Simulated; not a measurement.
**From HSE06 to G0W0: HgS (P3_221)**

How far does one-shot GW move the HSE06 gap of HgS (P3_221)?

Calculated with the unnamed code; HSE06, then G0W0 on it, plane waves, PAW.

## Step 1: The structure

The structure is trigonal, space group P3_221 (No. 154). Conventional cell: a = 4.431 Å, b = 4.431 Å, c = 9.746 Å, α = 90.00°, β = 90.00°, γ = 120.00°. Nearest to Hg lie 2 S at 2.39 Å. Nearest to S lie 2 Hg at 2.39 Å. Farther neighbours and most contacts between anions are not listed.

The cell and positions are those that the Materials Project relaxed with its own functionals (PBE, PBE+U or r2SCAN), kept fixed. Spin-orbit coupling is left out unless a step names it. The default PAW set here is soft_2. Its files were made with PBE.

## Step 2: The starting point: HSE06

HSE06 mixes in a quarter of exact exchange at short range.

This step: DFT, HSE06, plane waves, PAW.

input.yaml

```yaml
crystal:
  lattice:
    - [4.4307081365, 0.0, 0.0]
    - [-2.2153540683, 3.837105803, 0.0]
    - [0.0, 0.0, 9.745591]
  atoms:
    - { symbol: Hg, position: [0.24155, 0.0, 0.66666667] }
    - { symbol: Hg, position: [0.75845, 0.75845, 0.0] }
    - { symbol: Hg, position: [0.0, 0.24155, 0.33333333] }
    - { symbol: S, position: [0.543488, 0.0, 0.16666667] }
    - { symbol: S, position: [0.456512, 0.456512, 0.5] }
    - { symbol: S, position: [0.0, 0.543488, 0.83333333] }
kpoints:
  mp_grid: { grid: [6, 6, 2] }
  band_path:
    path:
      - [0.0, 0.0, 0.0]
      - [0.5, 0.0, 0.0]
      - [0.33333333, 0.33333333, 0.0]
      - [0.0, 0.0, 0.5]
      - [0.5, 0.0, 0.5]
      - [0.33333333, 0.33333333, 0.5]
      - [0.0, 0.0, 0.3]
    npoints: 1
hamiltonian:
  xc: hse06
scf:
  occupations: { method: fixed }
  n_extra_bands: 6
output:
  eigenvalues: true
  write_density: true
  write_potential: true
  elf: true
  volumetric_format: npy
```

Launch:

```bash
dft run input.yaml --threads 3 --pin off --max-ram 64512MiB --backend cuda --events-out ev --progress --plain --runs-dir out --devices 1 --max-vram 24GiB  # rebuilt from the run's record
```

Numbers of over 12 decimals in the logs are rounded to 6 here.

The log of the run:

```text
scf.n_extra_bands = 6 over 39 filled bands (N_el = 78.0): the run solves 45 bands
GPUs: using 1 of 1 available (devices: 1).
Engine: dft, x86_64-unknown-linux-gnu
Pseudopotentials: kind: paw
Pseudopotential: Hg, paw, valence charge 20, recommended cutoff 420 eV (normal), Hg.paw
Pseudopotential: S, paw, valence charge 6, recommended cutoff 420 eV (normal), S.paw
Functional definition: HSE06
  parameter a = 0.25
  parameter omega = 0.11/bohr
  exchange = pbe_x - a*pbe_x_sr(omega) + a*exact_x_sr(omega)
  correlation = pbe_c
davidson cushion auto → on  (no smearing: the cushion is to keep the highest requested band from converging to the state above it; pin scf.eigensolver.cushion to override)
device memory: the entry about to start is reckoned to put 2.5 GiB on a device that reports 72.8 GiB free (of which the cap on the GPU budget leaves the run 24.0 GiB)
GPU FFT provider: cuFFT
GPU libraries: cuBLAS 13.8.2, cuFFT 12.4.0, cuSOLVER 12.3.4
Crystal: 6 atoms, lattice volume = 165.686 Å³
Basis set: ecut = 420 eV, 3267 PW (Γ)
Bands: 45, of which v1, the nominal top of the filled ones, is band 39 counted from 1 (38 counted from 0)
Symmetry: 6 space group operations
Space group: P3221 (ITA 154), of the structure as read, at distance tolerance 5.5e-5 Å
k-points: 14 of 72 (time reversal used)
Non-local potential: Hg, projectors of the file, l = 0: 3, l = 1: 2, l = 2: 2, l = 3: 1
Non-local potential: S, projectors of the file, l = 0: 2, l = 1: 2, l = 2: 2
PAW form: soft (Blöchl's): semilocal exchange-correlation on the pseudo side does not see the compensation charge
PAW frozen core: Hg, regenerated for the run's functional, and the local potential with it (the file was generated under x = pbe(κ = 0.804, μ = 0.219515), c = pbe(β = 0.066725))
PAW frozen core: S, regenerated for the run's functional, and the local potential with it (the file was generated under x = pbe(κ = 0.804, μ = 0.219515), c = pbe(β = 0.066725))
PAW one-centre angular grid: Hg, 590 points (default); XC on 64 Gauss nodes
PAW one-centre angular grid: S, 110 points (default); XC on 64 Gauss nodes
Initial density: superposition of atomic densities (neutral atoms: chi_scale 0, normalization atom), corrected by the library's trained network
Initial wavefunctions: pseudopotential atomic-orbital guess
GPU buffer pool allocated for 64800 grid points (all kernels)
GPU transforms: local potential and band sums: pruned to the plane-wave sphere, on 30×30×72
Functional: x = pbe(κ = 0.804, μ = 0.219515), c = pbe(β = 0.066725), warm-up for x = pbe(κ = 0.804, μ = 0.219515) + 0.25 (exact − pbe) at short range (hse, ω = 0.207870 Å⁻¹), c = pbe(β = 0.066725); HSE06 as pw.x's `hse` composes it (authors' and Libxc's form: `xc: wpbeh`)
SCF iter   1: F=—  HF=-44147.462832 eV  |F-HF|=—  |Δ(HF+E_count)|=         —  Δρ=2.52e-3  dr2=8.63e-3  ethr=1.77e-3  ⟨swp⟩=8.9  Hψ=2754  notcnv=0
preconditioner: auto → none  [insulator: Δε(μ)=1.710 eV  Ē_g=9.278 eV  n_scr=36 (ndim 8)  ℏωp=21.2 eV  f_vac=0.078]
SCF iter   2: F=—  HF=-44147.462536 eV  |F-HF|=—  |Δ(HF+E_count)|=   2.96e-4  Δρ=9.26e-4  dr2=1.48e-3  ethr=1.11e-5  ⟨swp⟩=4.1  Hψ=2027  notcnv=0
iter 3 solved again at ethr=1.42e-7 eV; its pass at ethr=1.90e-6 eV (dr2=1.10e-4 eV) is discarded
SCF iter   3: F=-44147.462559 eV  HF=-44147.462361 eV  |F-HF|=1.98e-4  |Δ(HF+E_count)|=   1.74e-4  Δρ=4.41e-4  dr2=1.11e-4  ethr=1.42e-7  ⟨swp⟩=2.0  Hψ=3178  notcnv=0
SCF 1 stopped early in 3 iterations: F = -44147.462559 eV  dr2 = 1.11e-4
  greatest PAW one-centre occupation: 1.000 electrons in one spin orbital (limit 2), on the Hg atom at site 2 (counted from 0), in its partial waves of l = 0
device memory: the entry about to start is reckoned to put 3.1 GiB (of the 3.2 GiB reckoned in all, the device holds 0.1 GiB already) on a device that reports 73.1 GiB free (of which the cap on the GPU budget leaves the run 24.0 GiB)
GPU FFT provider: cuFFT
GPU libraries: cuBLAS 13.8.2, cuFFT 12.4.0, cuSOLVER 12.3.4
Initial density: handed on by an earlier stage of this run
Initial wavefunctions: those handed on with the density
GPU buffer pool allocated for 64800 grid points (all kernels)
GPU transforms: local potential and band sums: pruned to the plane-wave sphere, on 30×30×72
Functional: x = pbe(κ = 0.804, μ = 0.219515) + 0.25 (exact − pbe) at short range (hse, ω = 0.207870 Å⁻¹), c = pbe(β = 0.066725); HSE06 as pw.x's `hse` composes it (authors' and Libxc's form: `xc: wpbeh`)
Exchange kernel: α = 0.2500, screened, ω = 0.2079 Å⁻¹, Wigner–Seitz truncation, v(0) = 1046.2009 eV·Å³, q-mesh 6×6×2, nearest image of the exchange supercell L = 19.49 Å, pair-density grid 20×20×45, without the augmentation charges, whose exchange is taken in its separable form by FFT convolution over the k-point mesh (sized by the pseudopotential files, 27×27×72 at the most), smooth part of the exact exchange by density-matrix convolution in up to 4.81 GiB of GPU memory as planned if the GPU has room (build and FFT work areas not counted)
Frozen-core exchange: fock
SCF iter   1: F=—  HF=-44159.021660 eV  |F-HF|=—  |Δ(HF+E_count)|=         —  Δρ=7.69e-3  dr2=7.38e-2  ethr=1.42e-6  ⟨swp⟩=6.4  Hψ=3103  notcnv=0
preconditioner: auto → none  [insulator: Δε(μ)=2.582 eV  Ē_g=11.059 eV  n_scr=36 (ndim 8)  ℏωp=21.2 eV  f_vac=0.077]
SCF iter   2: F=—  HF=-44158.998165 eV  |F-HF|=—  |Δ(HF+E_count)|=   2.35e-2  Δρ=3.14e-3  dr2=1.03e-2  ethr=1.42e-6  ⟨swp⟩=4.0  Hψ=2426  notcnv=0
SCF iter   3: F=—  HF=-44159.024885 eV  |F-HF|=—  |Δ(HF+E_count)|=   2.67e-2  Δρ=2.04e-3  dr2=3.74e-3  ethr=1.42e-6  ⟨swp⟩=4.0  Hψ=2307  notcnv=0
SCF iter   4: F=—  HF=-44159.023823 eV  |F-HF|=—  |Δ(HF+E_count)|=   1.06e-3  Δρ=5.88e-4  dr2=3.10e-4  ethr=1.42e-6  ⟨swp⟩=3.0  Hψ=1797  notcnv=0
SCF iter   5: F=—  HF=-44159.024328 eV  |F-HF|=—  |Δ(HF+E_count)|=   5.06e-4  Δρ=2.09e-4  dr2=5.92e-5  ethr=3.27e-7  ⟨swp⟩=3.5  Hψ=1606  notcnv=0
SCF iter   6: F=-44159.024311 eV  HF=-44159.024312 eV  |F-HF|=3.84e-7  |Δ(HF+E_count)|=   1.66e-5  Δρ=2.95e-5  dr2=4.68e-6  ethr=7.10e-8  ⟨swp⟩=3.0  Hψ=1757  notcnv=0
SCF 2 stopped early in 6 iterations: F = -44159.024311 eV  dr2 = 4.68e-6
  greatest PAW one-centre occupation: 1.001 electrons in one spin orbital (limit 2), on the Hg atom at site 2 (counted from 0), in its partial waves of l = 0
hybrid outer 1: dexx = +3.280e-2 eV, tail = 8.80e-5 eV
GPU FFT provider: cuFFT
GPU libraries: cuBLAS 13.8.2, cuFFT 12.4.0, cuSOLVER 12.3.4
GPU buffer pool allocated for 64800 grid points (all kernels)
GPU transforms: local potential and band sums: pruned to the plane-wave sphere, on 30×30×72
Exchange kernel: α = 0.2500, screened, ω = 0.2079 Å⁻¹, Wigner–Seitz truncation, v(0) = 1046.2009 eV·Å³, q-mesh 6×6×2, nearest image of the exchange supercell L = 19.49 Å, pair-density grid 20×20×45, without the augmentation charges, whose exchange is taken in its separable form by FFT convolution over the k-point mesh (sized by the pseudopotential files, 27×27×72 at the most), smooth part of the exact exchange by density-matrix convolution in up to 4.81 GiB of GPU memory as planned if the GPU has room (build and FFT work areas not counted)
Frozen-core exchange: fock
SCF iter   1: F=—  HF=-44159.024342 eV  |F-HF|=—  |Δ(HF+E_count)|=         —  Δρ=5.65e-5  dr2=2.02e-6  ethr=5.64e-7  ⟨swp⟩=3.0  Hψ=1589  notcnv=0
preconditioner: auto → none  [insulator: Δε(μ)=2.626 eV  Ē_g=11.009 eV  n_scr=36 (ndim 8)  ℏωp=21.2 eV  f_vac=0.079]
iter 2 solved again at ethr=2.01e-10 eV; its pass at ethr=2.46e-9 eV (dr2=1.57e-7 eV) is discarded
SCF iter   2: F=—  HF=-44159.024341 eV  |F-HF|=—  |Δ(HF+E_count)|=   5.47e-7  Δρ=1.92e-5  dr2=2.42e-7  ethr=2.01e-10  ⟨swp⟩=2.1  Hψ=3073  notcnv=0
SCF iter   3: F=-44159.024342 eV  HF=-44159.024342 eV  |F-HF|=9.84e-9  |Δ(HF+E_count)|=   4.73e-7  Δρ=2.43e-6  dr2=1.36e-8  ethr=2.01e-10  ⟨swp⟩=4.9  Hψ=1921  notcnv=0  defer=7
SCF 3 converged in 3 iterations: F = -44159.024342 eV  dr2 = 1.36e-8
  greatest PAW one-centre occupation: 1.001 electrons in one spin orbital (limit 2), on the Hg atom at site 1 (counted from 0), in its partial waves of l = 0
hybrid outer 2: dexx = +1.047e-6 eV, tail = 8.08e-8 eV, Δε = 1.72e-3 eV (about 5.34e-5 eV left of the loop's levels)
device memory: the entry about to start is reckoned to put 1.0 GiB on a device that reports 71.7 GiB free (of which the cap on the GPU budget leaves the run 24.0 GiB)
NSCF: frozen V_eff on 7 k-points
hybrid SCF converged: 2 outer / 9 inner (+3 warm-up), last move |dexx| = 1.05e-6 eV, tail = 8.08e-8 eV
Stability not checked: this state was not tested for a lower state beside it, because the functional holds exact exchange (a hybrid, or Hartree-Fock), whose exchange loop this test does not read (fock_operator; see scf.lower_state_search)
Free energy (F): -44159.024342 eV
Frozen-core exchange: fock
Harris-Foulkes:  -44159.024342 eV  (|F-HF|=9.84e-9)
Internal energy: -44159.024342 eV  (E = F + TS)
E sigma→0 (E₀):  -44159.024342 eV
Fermi energy:    5.790859 eV
--- Per-component energies (eV) ---
  E_band       = -1756.730076
  E_kinetic    = 2123.537188
  E_local      = -10652.640130  (includes V_loc(G=0)·N_el)
  E_nonlocal   = 310.327472
  E_hartree    = 4515.243721
  E_xc         = -757.787512
  E_vxc        = -828.810560  (∫ρ·V_xc dr)
  E_exx        = -266.274339  (= α·E_x^exact, valence–valence)
  E_paw        = -31569.674725  (= ΣΔE_a)
  E_vpaw       = -1207.089796  (= ΣTr[D̂ρ^β])
  E_aug_tail   = 0.002810  (compensation charges beyond the density's cutoff)
  E_ewald      = -7855.982503
  E_core_change = -5.776325  (= ΣΔE_core)
  E_smearing   = -0.000000  (= −TS)
  E_closure    = 0.000000  (closes the sum)
  Σ components = -44159.024342   (vs F -44159.024342, Δ=0.00e0)
--- Band table (eV; the first three rows and the last of 14) ---
  k-point 0: bands = [... 35 lower, 4.6368, 5.6622, 5.7849, 5.7849, 8.4164, 10.2933, 10.2933, 11.7202, ... 2 higher]
  k-point 1: bands = [... 35 lower, 4.7239, 5.7322, 5.7909, 5.7909, 9.3149, 9.3149, 9.9754, 11.6844, ... 2 higher]
  k-point 2: bands = [... 35 lower, 4.8117, 5.2814, 5.5078, 5.7321, 8.8550, 10.5424, 10.7512, 11.1953, ... 2 higher]
  k-point 13: bands = [... 35 lower, 4.0809, 4.4250, 4.4250, 5.3130, 9.9793, 10.4250, 10.4250, 11.7538, ... 2 higher]
```

The job ended after 29 s (1 × NVIDIA H100 80GB HBM3 (shared by 3 runs) with 3 threads of AMD EPYC 7R13 (Zen 3), shared host; peak memory 1.5 GiB).

This step gave:

```yaml
gap: 2.606 eV
valence_top_at: k = (0.000, 0.000, 0.300)
conduction_bottom_at: Γ
least_direct_gap: 2.631 eV
exact_exchange_fraction: 0.25
```

Over mesh and listed points the gap is 2.606 eV, from k = (0.000, 0.000, 0.300) to k = Γ. The least direct gap found is 2.631 eV, at k = Γ. On the 6×6×2 mesh alone the same run gives 2.626 eV, so that mesh misses an edge of HSE06: 2.626 − 2.606 = +0.020 eV.

ELF in the ac plane at fractional y = 1.000, with atoms of Hg and S within 0.2 Å of it. It is the smooth field of the valence electrons, not physical close to the nuclei.

Ten even steps from '_' (0.01) to '@' (0.89), each cell a mean:
```
--::..__________..::::--====
::....____________..::------
..........____________......
__..........________________
....::::::....______________
::----==----::..__________..
--==++**++++--::..________::
==++**##**++==--..______..::
==++++****++==--..______..::
--====++++==--::__________..
..::::--::::....____________
__....::....________________
__..........________________
::......____________..::::::
--::..____________..::--==--
--::..________....::::--====
--::..__..--==++++--::----==
::..__..==##%%%%%%##++--::::
..____--%%@@%%****%%%%++::..
____..**@@@@**..__++##**--..
______++@@@@##----##%%**--..
....__::**@@@@%%%%%%##==::::
--::____::++######++--::----
--::..____..::----::::--====
```
Columns run along a (4.4 Å), rows up along c (9.7 Å). Atoms in or near the plane, at fractional coordinates: Hg at (0.24, 0.67), S at (0.54, 0.17).

Electrostatic potential energy in the ac plane at fractional y = 1.000, with atoms of Hg and S within 0.2 Å of it. With pseudopotentials it is smooth inside the atoms' cores, unlike the true potential.

Values in eV, 24 rows by 14 columns, each cell a mean:
```
  3   7  10  11  12  12  12  11  10   8   4  -2  -6  -4
  7   9  10  11  12  12  12  12  11   9   7   5   4   4
 10  10  11  11  12  12  12  12  11  11  10   9   9   9
 10  10  10  10  11  11  11  12  12  11  11  11  11  10
 10   9   7   6   7   8  10  11  11  12  12  11  11  11
  7   2  -7 -13 -10  -2   6   9  11  11  11  11  11  10
  1 -17 -32 -35 -33 -25  -4   6  10  11  11  11  10   8
 -6 -29 -35 -35 -35 -34 -14   4   9  11  11  11  10   7
 -3 -25 -34 -35 -35 -32 -10   5   9  11  11  11  10   7
  4  -7 -22 -28 -25 -14   2   8  10  11  11  11  11   9
  9   6   2   0   1   5   8  10  11  11  12  11  11  10
 10  10   9   9   9  10  11  11  12  12  11  11  11  11
 10  10  11  11  11  11  12  12  11  11  11  10  10  10
  8  10  11  11  12  12  12  12  11  10   9   7   7   7
  5   8  10  11  12  12  12  11  10   9   6   2  -1   1
  2   7   9  11  11  12  11  11  10   7   3  -5  -9  -7
  3   7  10  11  11  11  10   9   8   7   4  -2  -6  -4
  7   9  10  11  10   8   2  -3  -3   2   5   4   3   4
  9  10  11  11   8  -2 -21 -28 -28 -18  -2   6   8   9
 11  11  11  10   6 -12 -29 -22 -24 -30 -11   6   9  10
 10  11  11  10   7  -8 -28 -27 -29 -27  -7   6   9  10
  8  10  11  11   9   4  -8 -17 -17  -7   3   6   6   7
  5   8  10  11  11  10   8   6   6   6   5   1  -1   1
  2   7   9  11  11  11  11  11  10   7   3  -5 -10  -7
```
Columns run along a (4.4 Å; values clipped at the 3rd and 97th percentile), rows up along c (9.7 Å). Atoms in or near the plane, at fractional coordinates: Hg at (0.24, 0.67), S at (0.54, 0.17).

(Part 1 of 2 ends here.)

[Paths, hosts, dates, memory and timing lines, banners, echoed tables and standing remarks are left out of the program output.]

[Logs are printed without paths, hosts, clocks, repeated set-up lines and the standing remarks that a program may print on its own settings, such as how far it seeks lower states.]

[Runs of the session that timed out or met a known fault of the program may be left out.]

[Cells called generated may have been cut or substituted from an entry of the Crystallography Open Database or the Materials Project.]

[Hosts, paths, dates, database ids (printed as entryN), source tags and the programs' standing remarks are cut or masked in the printed files.]

[Where an RPA ε∞ is given, it is that of the G0W0 mesh and is not shown converged in it. Names of k-points follow the symmetry that the program found, which can be lower than the space group named. Band edges on a path are those of the sampled points; other points can move an edge, and change direct to indirect where valleys lie close.]

[Hybrid gaps are those of their k-mesh and are not shown converged in it.]
